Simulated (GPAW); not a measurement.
# CdTe: optical spectrum from first principles

Aim: the dielectric function of CdTe, and the optical constants that follow from it. The cell comes from an older database entry, whose edges can differ from later determinations, mostly by under a per cent.

Main program and level: GPAW 26.7.0; DFT, PBE, plane-wave PAW (GPAW data sets), scalar-relativistic, RPA, optical limit.

The database entry behind the starting cell differs from later determinations by our own check (an axis about 1.1 % short against later determinations), so it need not match the best structure at ambient conditions.

**1. The structure**

The structure is cubic, space group F-43m (No. 216). The conventional cell has a = 6.410 Å, b = 6.410 Å, c = 6.410 Å, α = 90.00°, β = 90.00°, γ = 90.00°. Te has 4 Cd at 2.78 Å nearest. Nearest to Cd lie 4 Te at 2.78 Å. Farther neighbours and most contacts between anions are not listed.

Structure file:

```cif
data_structure
_symmetry_space_group_name_H-M 'F-43m'
_symmetry_Int_Tables_number 216
_cell_length_a 6.4100
_cell_length_b 6.4100
_cell_length_c 6.4100
_cell_angle_alpha 90.000
_cell_angle_beta 90.000
_cell_angle_gamma 90.000
_cell_volume 263.37
loop_
_atom_site_label
_atom_site_type_symbol
_atom_site_symmetry_multiplicity
_atom_site_Wyckoff_symbol
_atom_site_fract_x
_atom_site_fract_y
_atom_site_fract_z
_atom_site_occupancy
Te1 Te 4 c 0.25000 0.25000 0.25000 1
Cd1 Cd 4 a 0.00000 0.00000 0.00000 1
```

**2. Bands for the response**

At the fixed density, many empty bands are solved on the mesh of the response, since the spectrum sums over them.

This step: DFT, PBE, plane-wave PAW (GPAW data sets), scalar-relativistic, bands at fixed density (GPAW 26.7.0).

nscf.py

```python
from ase.dft.bandgap import bandgap
from gpaw import GPAW, FermiDirac

calc = GPAW('gs.gpw').fixed_density(kpts={'size': (11, 11, 11), 'gamma': True}, nbands=52, convergence={'bands': 46},
                                    occupations=FermiDirac(0.001), txt='nscf.txt')
print('gap (eV)', bandgap(calc, output=None)[0])
print('direct gap (eV)', bandgap(calc, direct=True, output=None)[0])
print('top band over the Fermi level (eV)', min(calc.get_eigenvalues(kpt=k)[45] for k in range(len(calc.get_ibz_k_points()))) - calc.get_fermi_level())
calc.write('full.gpw', mode='all')
```

Started as:

```
OMP_NUM_THREADS=1 python nscf.py
```

Numbers of over 12 decimals in the logs are rounded to 6 here.

The log of the run:

```text
Diagonalizing LCAO Hamiltonian
Converting LCAO to pw mode
convergence criteria:
- Maximum integral of absolute [eigenst]ate change: 4e-08 eV^2 / valence electron
maximum number of iterations: 150

SCF iterations
|iter     |      energy | eigst |  dens |
|iter:   1||             | +3.87 |       |
|iter:   2||             | +2.49 |       |
|iter:   3||             | +1.52 |       |
|iter:   4||             | +0.44 |       |
|iter:   5||             | -0.52 |       |
|iter:   6||             | -1.38 |       |
|iter:   7||             | -2.14 |       |
|iter:   8||             | -2.97 |       |
|iter:   9||             | -3.71 |       |
|iter:  10||             | -4.53 |       |
|iter:  11||             | -5.26 |       |
|iter:  12||             | -6.06 |       |
|iter:  13||             | -6.70 |       |
|iter:  14||             | -7.26 |       |
|iter:  15||             | -7.65c|       |
SCF steps: 15
  __  _  _
 | _ |_)|_||  |
 |__||  | ||/\| - 26.7.0

Versions:
  Python: 3.12.14
  ASE:    3.29.0
  Numpy:  2.5.5
  Scipy:  1.18.1
  Libxc:  7.0.0

Input parameters:
  mode=PW(ecut=550.0),
  convergence={'bands': 46},
  gpts=array([25, 25, 25]),
  kpts=MonkhorstPack(size=(11, 11, 11), gamma=True),
  maxiter=150,
  nbands=52,
  occupations=Occupations(name='fermi-dirac', width=0.001, fixmagmom=False),
  parallel={},
  xc=XC(name='PBE')

--- standard output ---
gap (eV) 0.871307
direct gap (eV) 0.871307
top band over the Fermi level (eV) 32.720576
```

Wall time 2.3 min (1 thread of Arm Neoverse V1, shared host); peak memory 0.26 GiB.

Read-outs, printed or worked out from the files:

```
gap on the k-mesh      : 0.8713 eV
direct gap on the mesh : 0.8713 eV
```

**3. Dielectric function, RPA**

Transitions between filled and empty bands, summed over the zone, give the optical response, so mesh, band count and broadening shape it.

The induced potential is part of this response.

This step: DFT, PBE, plane-wave PAW (GPAW data sets), scalar-relativistic, RPA, optical limit (GPAW 26.7.0).

df.py

```python
from gpaw.response.df import DielectricFunction

df = DielectricFunction('full.gpw', frequencies={'type': 'nonlinear', 'domega0': 0.03, 'omega2': 8},
                        ecut=70,
                        eta=0.12,
                        nbands=46,
                        txt='df.txt')
for direction in ['x']:
    df.get_dielectric_function(xc='RPA', direction=direction, filename=f'df_{direction}.csv')
```

Started as:

```
OMP_NUM_THREADS=1 python df.py
```

The log of the run:

```text
Using integrator: PointIntegrator
NonLinearFrequencyDescriptor(from 0.000 to 47.253 eV, 458 points)
Nonperiodic BCs:  [False False False]
Using integrator: PointIntegrator
NonLinearFrequencyDescriptor(from 0.000 to 47.253 eV, 458 points)
Nonperiodic BCs:  [False False False]

Calculating chi0 body with:
    Ground state adapter containing:
    Number of spins: 1
    Number of kpoints: 1331
    Number of irreducible kpoints: 56
    Number of completely occupied states: 9
    Number of partially occupied states: 9

    Linear response parametrization:
    q_c: [0.0, 0.0, 0.0]
    Number of frequency points: 458
    Planewave cutoff: 70.0
    Number of bands: 46
    Number of planewaves: 89
    Broadening (eta): 0.12

Integrating chi0 body.

Symmetries of q_c:
    Direct symmetries (Uq -> q): 24
    Indirect symmetries (TUq -> q): 24
In total 48 allowed symmetries.

56 groups of equivalent kpoints. 95.792637% reduction.

Integral kind: spectral function

Calculating chi0 optical extensions with:
    Ground state adapter containing:
    Number of spins: 1
    Number of kpoints: 1331
    Number of irreducible kpoints: 56
    Number of completely occupied states: 9
    Number of partially occupied states: 9

    Linear response parametrization:
    Number of frequency points: 458
    Planewave cutoff: 70.0
    Number of bands: 46
    Number of planewaves: 89
    Broadening (eta): 0.12
Integrating chi0 head and wings.

Symmetries of q_c:
    Direct symmetries (Uq -> q): 24
    Indirect symmetries (TUq -> q): 24
In total 48 allowed symmetries.

56 groups of equivalent kpoints. 95.792637% reduction.

Integral kind: spectral function wings
```

Elapsed: 16 s, on 1 thread; peak memory 0.4 GiB.

This step gave:

* electronic dielectric constant ε∞, mean over x, y and z (by symmetry where fewer were run): 8.175

Some rows of df_x.csv (energy; Re and Im without local fields; Re and Im with them):

```text
0.000000, 9.135181, 0.000000, 8.174777, -0.000000
0.429336, 9.414232, 0.198050, 8.441419, 0.190921
0.878195, 9.233641, 2.168647, 8.220933, 2.157138
1.347938, 10.252559, 1.017847, 9.128978, 0.969261
1.840057, 10.212626, 1.746059, 8.935525, 1.636210
2.356191, 11.215840, 3.569361, 9.698619, 3.230599
2.898142, 9.242275, 5.901535, 7.715485, 5.279201
3.467895, 6.787098, 6.397713, 5.324784, 5.744232
4.067647, 7.792116, 8.687620, 5.885805, 6.917598
4.699832, 0.254950, 14.065053, 1.558914, 11.753450
5.367152, -2.281682, 6.260321, -2.318421, 5.490461
6.072622, -1.822498, 7.624040, -0.377466, 5.854765
6.819608, -2.683609, 4.220360, -1.844740, 3.763385
7.611886, -2.831830, 2.434774, -2.208684, 2.745413
8.453705, -1.749755, 1.844448, -1.288281, 1.898468
9.349861, -1.132499, 1.331435, -0.792960, 1.332684
10.305790, -0.717359, 0.974161, -0.503186, 0.993640
11.327680, -0.421063, 0.867698, -0.137482, 0.878690
12.422601, -0.122411, 0.645313, -0.011732, 0.678909
13.598673, -0.020593, 0.672971, 0.099764, 0.685550
```

The Im ε, E ∥ x has structure finer than the step of the table below, so its rows give means over 0.5 eV, whole bins alone (the curve runs from 0 to 14.0 eV). Peaks (eV: height): 2.66: 8.06, 3.22: 8.83, 4.61: 12.6, 5.08: 10.6, 6.33: 6.66.

Sum at mesh points, not converged in k; values under the direct gap are tails of Lorentzian lines. Table of Im ε, E ∥ x by photon energy; means over each step:

```tsv
photon energy (eV)	Im ε, E ∥ x
0.5	0.360
1.0	1.27
1.5	1.89
2.0	2.49
2.5	5.25
3.0	6.56
3.5	6.43
4.0	6.90
4.5	10.6
5.0	9.71
5.5	5.41
6.0	6.09
6.5	5.52
7.0	3.71
7.5	3.13
8.0	2.32
8.5	1.86
9.0	1.52
9.5	1.24
10.0	1.26
10.5	0.932
11.0	0.932
11.5	0.901
12.0	0.783
12.5	0.650
13.0	0.704
13.5	0.703
```

Sum at mesh points, not converged in k. Reflectivity at normal incidence, E ∥ x against photon energy; read off at these points:

```tsv
photon energy (eV)	reflectivity at normal incidence, E ∥ x (%)
0.000	23.2
0.250	23.4
0.500	24.1
0.750	25.6
1.000	22.1
1.250	24.3
1.500	27.1
1.750	23.9
2.000	27.1
2.250	27.6
2.500	31.5
2.750	29.8
3.000	29.5
3.250	33.7
3.500	26.7
3.750	28.0
4.000	30.1
4.250	30.8
4.500	38.8
4.750	42.8
5.000	41.0
5.250	47.8
5.500	34.2
5.750	32.4
6.000	34.9
6.250	36.6
6.500	44.5
6.656	45.6
6.750	43.9
7.000	40.7
7.250	38.8
7.500	43.1
7.612	47.2
7.750	43.0
8.000	39.8
8.250	40.4
8.500	39.8
8.750	37.8
9.000	37.6
9.250	35.6
9.500	34.7
9.750	25.5
10.000	33.8
10.096	34.9
10.250	32.3
10.500	28.9
10.750	23.9
11.000	22.2
11.250	22.0
11.500	19.6
11.750	21.3
12.000	22.1
12.250	19.1
12.500	18.1
12.750	12.4
13.000	12.8
13.250	12.3
13.500	14.3
13.750	14.1
```

The loss function −Im 1/ε at q → 0, E ∥ x has structure finer than the step of the table below, so its rows give means over 0.5 eV, whole bins alone (the curve runs from 0 to 14.0 eV). Peaks (eV: height): 12.59: 1.64.

Sum at mesh points, not converged in k; values under the direct gap are tails of Lorentzian lines. Table of loss function −Im 1/ε at q → 0, E ∥ x by energy loss; means over each step:

```tsv
energy loss (eV)	loss function −Im 1/ε at q → 0, E ∥ x
0.5	0.00462
1.0	0.0184
1.5	0.0232
2.0	0.0267
2.5	0.0413
3.0	0.0627
3.5	0.0894
4.0	0.0803
4.5	0.0723
5.0	0.101
5.5	0.177
6.0	0.164
6.5	0.158
7.0	0.222
7.5	0.233
8.0	0.311
8.5	0.371
9.0	0.465
9.5	0.635
10.0	0.648
10.5	0.917
11.0	1.03
11.5	1.09
12.0	1.26
12.5	1.52
13.0	1.34
13.5	1.38
```

The Im ε, E ∥ x has structure finer than the step of the table below, so its rows give means over 0.25 eV, whole bins alone (the curve runs from 0 to 14.0 eV). Peaks (eV: height): without local fields 2.663: 8.87, 3.220: 9.93, 4.561: 16.5, 5.765: 9.07; with local fields 2.663: 8.06, 3.220: 8.83, 4.607: 12.6, 5.077: 10.6, 6.334: 6.66.

Sum at mesh points, not converged in k; values under the direct gap are tails of Lorentzian lines. The Im ε, E ∥ x by photon energy; means over each step:

```tsv
photon energy (eV)	without local fields	with local fields
0.25	0.0950	0.0910
0.50	0.289	0.280
0.75	1.26	1.24
1.00	1.33	1.32
1.25	0.821	0.784
1.50	2.34	2.26
1.75	1.99	1.90
2.00	2.74	2.55
2.25	3.55	3.26
2.50	5.66	5.03
2.75	7.33	6.71
3.00	6.89	6.03
3.25	9.03	8.10
3.50	6.63	5.92
3.75	7.38	6.22
4.00	8.73	7.03
4.25	10.2	7.54
4.50	15.2	11.2
4.75	13.1	11.0
5.00	11.9	10.0
5.25	8.34	7.61
5.50	6.23	4.80
5.75	8.50	6.00
6.00	7.76	5.93
6.25	7.64	6.32
6.50	5.75	5.62
6.75	4.34	4.07
7.00	4.12	3.74
7.25	3.81	3.55
7.50	3.03	3.26
7.75	2.32	2.38
8.00	2.35	2.39
8.25	2.06	2.11
8.50	1.80	1.85
8.75	1.66	1.66
9.00	1.53	1.53
9.25	1.35	1.35
9.50	1.23	1.20
9.75	1.40	1.31
10.00	1.16	1.29
10.25	0.977	1.02
10.50	0.948	0.921
10.75	0.959	0.905
11.00	0.986	0.951
11.25	0.894	0.896
11.50	0.856	0.891
11.75	0.773	0.912
12.00	0.674	0.776
12.25	0.657	0.693
12.50	0.632	0.645
12.75	0.714	0.650
13.00	0.762	0.711
13.25	0.739	0.722
13.50	0.693	0.716
13.75	0.671	0.635
```

At chosen wavelengths:

```tsv
wavelength (nm)	n	k	R (%)	1/α
1064	2.87	0.120	23.4	709 nm
532	3.13	0.522	27.7	81 nm
450	2.85	1.172	29.6	31 nm
405	3.14	1.044	31.1	31 nm
365	2.50	1.255	27.7	23 nm
308	2.73	1.287	29.8	19 nm
193	1.50	2.063	42.9	7.4 nm
```

Below the direct gap, k and the depth come from the tails of the Lorentzian lines, not from transitions.

Rows near the edge hang on the gap, which this functional as a rule makes too small, and phonon-assisted absorption is left out.

**4. Results**

- electronic dielectric constant ε∞, mean over x, y and z (by symmetry where fewer were run) (RPA): 8.17

What this shows: At this level (PBE, RPA) CdTe has ε∞ = 8.17 and n = 3.02 at 1550 nm. On the mesh the gap is 0.87 eV and the least direct gap 0.87 eV. Local fields change the static value along x from 9.14 to 8.17 (-11 %). Excitons and phonon-assisted transitions are missing; PBE gaps are as a rule too small, which pulls the onset down and ε∞ up. Spin-orbit coupling is left out although heavy atoms are present. In this version of GPAW the matrix elements of the optical limit are incomplete, which can lower ε − 1 by up to a tenth where first-row anions or d states rule, and shift it by more in d metals. The sum runs over mesh points 0.15 Å⁻¹ apart with no interpolation, so peaks are partly noise of the mesh; over so small a direct gap single mesh points weigh heavily, so ε∞, n and their changes from run to run can be far off.

[Machine, clock and banner lines and Python warnings are left out of the logs.]

[Logs are printed without paths, hosts, clocks, repeated set-up lines and the standing remarks that a program may print on its own settings, such as how far it seeks lower states.]

[Hosts, paths, dates, database ids (printed as entryN), source tags and the programs' standing remarks are cut or masked in the printed files.]
